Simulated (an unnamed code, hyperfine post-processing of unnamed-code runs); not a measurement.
# Hyperfine shifts in Li2TiMnO4 from spin-polarised DFT, part 2 of 2

Aim: the shifts that the unpaired electrons of Mn give to the NMR lines of 7Li, 17O and 47Ti in Li2TiMnO4 at 330 K.

DFT, PBEsol+U, plane-wave PAW, default files, collinear spin, scalar-relativistic.

So far. Step 3 (Spin flips): In mean-field theory Θ = ΔE (S + 1) / (6 S k_B): Θ = -143 K. Couplings between an ion and its own images are missing, but in this cell they lie beyond the nearest magnetic neighbours. Θ = 0 is used for the shifts. Step 5 (From fields to shifts): The reduced anisotropy is δ_zz − δ_iso, with zz the principal value farthest from δ_iso.

**5. From fields to shifts (continued)**

7Li MAS at 9.4 T (155.6 MHz), 40 kHz, 330 K; contact and dipolar shift alone, no orbital or quadrupolar part; the isotropic lines and the strongest sidebands, 30 of 48 lines. Lines of the NMR spectrum (strongest = 100):

| position (ppm) | label | intensity |
| --- | --- | --- |
| -2545.4 | Li(2) -9 | 23 |
| -2288.2 | Li(2) -8 | 30 |
| -2031.1 | Li(2) -7 | 30 |
| -1774.0 | Li(2) -6 | 26 |
| -1516.8 | Li(2) -5 | 26 |
| -1259.7 | Li(2) -4 | 37 |
| -1002.5 | Li(2) -3 | 44 |
| -745.4 | Li(2) -2 | 46 |
| -561.4 | Li(1) -6 | 22 |
| -488.2 | Li(2) -1 | 39 |
| -304.3 | Li(1) -5 | 72 |
| -231.1 | Li(2) centre | 32 |
| -47.1 | Li(1) -4 | 100 |
| 26.1 | Li(2) +1 | 26 |
| 210.0 | Li(1) -3 | 67 |
| 283.2 | Li(2) +2 | 23 |
| 467.1 | Li(1) -2 | 46 |
| 540.4 | Li(2) +3 | 24 |
| 797.5 | Li(2) +4 | 22 |
| 981.4 | Li(1) centre | 31 |
| 1054.7 | Li(2) +5 | 21 |
| 1238.6 | Li(1) +1 | 43 |
| 1311.8 | Li(2) +6 | 22 |
| 1495.7 | Li(1) +2 | 22 |
| 1752.9 | Li(1) +3 | 22 |
| 2010.0 | Li(1) +4 | 36 |
| 2340.4 | Li(2) +10 | 22 |
| 2524.3 | Li(1) +6 | 24 |
| 2781.5 | Li(1) +7 | 25 |
| 3038.6 | Li(1) +8 | 26 |

**6. A run that failed**

One trial run was spoilt on purpose (too few SCF iterations).

File input.yaml:

```yaml
crystal:
  lattice:
    - [0.0, -6.01509354, 0.0]
    - [-5.21969155, 0.0, 0.0]
    - [1.90377571, 0.0, -5.01368912]
  atoms:
    - { symbol: Mn, position: [0.0, 0.5, 0.5], spin: 5.0 }
    - { symbol: Mn, position: [0.5, 0.5, 0.5], spin: 5.0 }
    - { symbol: Ti, position: [0.25, 0.5, 0.0] }
    - { symbol: Ti, position: [0.75, 0.5, 0.0] }
    - { symbol: O, position: [0.0, 0.2699571597, 0.7797551538] }
    - { symbol: O, position: [0.5, 0.2699571597, 0.7797551538] }
    - { symbol: O, position: [0.0, 0.7300428403, 0.2202448462] }
    - { symbol: O, position: [0.5, 0.7300428403, 0.2202448462] }
    - { symbol: O, position: [0.25, 0.2782676235, 0.2242373477] }
    - { symbol: O, position: [0.75, 0.2782676235, 0.2242373477] }
    - { symbol: O, position: [0.25, 0.7217323765, 0.7757626523] }
    - { symbol: O, position: [0.75, 0.7217323765, 0.7757626523] }
    - { symbol: Li, position: [0.0, 0.0, 0.0] }
    - { symbol: Li, position: [0.5, 0.0, 0.0] }
    - { symbol: Li, position: [0.25, 0.0, 0.5] }
    - { symbol: Li, position: [0.75, 0.0, 0.5] }
magnetization:
  spin_polarized: true
kpoints:
  mp_grid: { grid: [4, 5, 5] }
scf:
  lower_state_search: "off"
  occupations: { method: fermi_dirac, width: 0.02 }
  max_iter: 3
hamiltonian:
  xc: pbesol
  hubbard: [{ species: Mn, l: d, u_eff: 3.9 }]
output:
  efg:
    contact_densities: true
    quadrupole_moments_barn: { Mn: 0.33, Ti: 0.302, O: -0.02558, Li: -0.0401 }
  forces: true
```

The run is started by

```console
$ dft run input.yaml --threads 4 --pin off --max-ram 8192MiB --backend cpu --events-out ev --progress --plain --runs-dir out
```

Numbers of over 12 decimals in the logs are rounded to 6 here.

The log of the run:

```text
Mn: projections on atomic orbitals take those of the free atom [Ne] 3s2 3p6 3d5 4s2, of charge +0.00 (hamiltonian.pseudopotentials.projection_atoms); the dataset's partial waves leave at most 9.0e-7 of an orbital's norm unspanned inside its sphere
Ti: projections on atomic orbitals take those of the free atom [Ne] 3s2 3p6 3d2 4s2, of charge +0.00 (hamiltonian.pseudopotentials.projection_atoms); the dataset's partial waves leave at most 4.1e-7 of an orbital's norm unspanned inside its sphere
O: projections on atomic orbitals take those of the free atom [He] 2s2 2p4, of charge +0.00 (hamiltonian.pseudopotentials.projection_atoms); the dataset's partial waves leave at most 1.9e-8 of an orbital's norm unspanned inside its sphere
Li: projections on atomic orbitals take those of the free atom 1s2 2s1, of charge +0.00 (hamiltonian.pseudopotentials.projection_atoms); the dataset's partial waves leave at most 8.9e-11 of an orbital's norm unspanned inside its sphere
Engine: dft, x86_64-unknown-linux-gnu
Pseudopotentials: kind: paw
[...]
spin=Collinear: Resta preconditioning applied to the charge; magnetization (m = ρ↑ − ρ↓) channel mixes plain (no charge-response kernel on spin).
SCF iter   2: F=—  HF=-17999.069451 eV  |F-HF|=—  |Δ(HF+E_count)|=    6.34e0  Δρ=2.81e-2 (↑2.81e-2 ↓2.24e-2)  dr2=4.30e0  dr2_m=3.94e-2  M=10.000 μB ∫|m|=10.004 μB  β_m=0.30  ethr=3.10e-3  ⟨swp⟩=1.0  Hψ=19212  notcnv=0
SCF iter   3: F=—  HF=-17998.339852 eV  |F-HF|=—  |Δ(HF+E_count)|=   7.30e-1  Δρ=1.29e-2 (↑1.29e-2 ↓1.24e-2)  dr2=1.09e0  dr2_m=9.53e-3  M=10.000 μB ∫|m|=10.006 μB  β_m=0.30  ethr=3.10e-3  ⟨swp⟩=1.0  Hψ=15126  notcnv=0
Occupation matrices written to <dir>
Error: did not converge after 3 iterations: dr2 = 1.09e0 (threshold 1.00e-7), under the density mixer `msr1`, which `scf.mixing.algorithm: auto` chose by the deck's other keys (type `scf.mixing.algorithm: msr1` to keep it); raise `scf.max_iter`, which need not help a stalled SCF, or adjust the mixing (`scf.mixing`) or, under a smearing, its width (`scf.occupations.width`, in either direction: another width is another result); this SCF holds its density and magnetisation to the symmetry operations that it keeps, and cannot end on a state that breaks one of them: if the state sought breaks one, re-run with `crystal.symmetry.detect: [rest of the remark cut]
```

The job ended after 8.4 s (4 threads of AMD EPYC 7R32 (Zen 2), shared host; peak memory 1.3 GiB).

It did not converge. It gives no fields.

**7. Outcome**

```yaml
spin_of_mn: 2.50
weiss_constant_mean_field_rough_not_used: -143 K
7li_contact_shift_at_330_k_theta_0_k: 981, -231 ppm
17o_contact_shift_at_330_k_theta_0_k: 15300, 26600 ppm
47ti_contact_shift_at_330_k_theta_0_k: 2200 ppm
```

What this shows: At 330 K the Mn moments shift 7Li on Li(1) by 981 ppm, 7Li on Li(2) by -231 ppm, 17O on O(1) by 15300 ppm, 17O on O(2) by 26600 ppm and 47Ti on Ti by 2200 ppm, scaled with a pure Curie law. No measured Weiss constant is at hand, and the one from single flips is too rough to scale with, so the shifts are given for a pure Curie law; each 30 K of Θ would move them by about 9 %. The calculated Θ of -143 K would multiply them by 0.70. Over the levels shown that keep the moment, the field at Li(1) runs from 0.183 T (r2SCAN +U Mn 2.5 eV) to 0.207 T (PBEsol +U Mn 3.9 eV). 1 further run of this session (trial settings, or flips that did not finish) is not shown. The shift of Li(2) is negative: the spin density at the nucleus is opposite to the Mn moments, the mark of spin polarisation outweighing delocalisation. All this holds only well above the ordering temperature and the strongest exchange, neither of which is computed. The orbital (chemical) shift and the pseudocontact shift from g anisotropy are not included. For anions bound to the magnetic ion the point-dipole anisotropy lacks the spin in their own p orbitals, and their lines are broad and relax fast. The dipole sum is for a spherical crystallite; bulk susceptibility, which broadens real lines, and quadrupolar couplings are left out.

[Logs are printed without paths, hosts, clocks, repeated set-up lines and the standing remarks that a program may print on its own settings, such as how far it seeks lower states.]

[Hosts, paths, dates, database ids (printed as entryN), source tags and the programs' standing remarks are cut or masked in the printed files.]
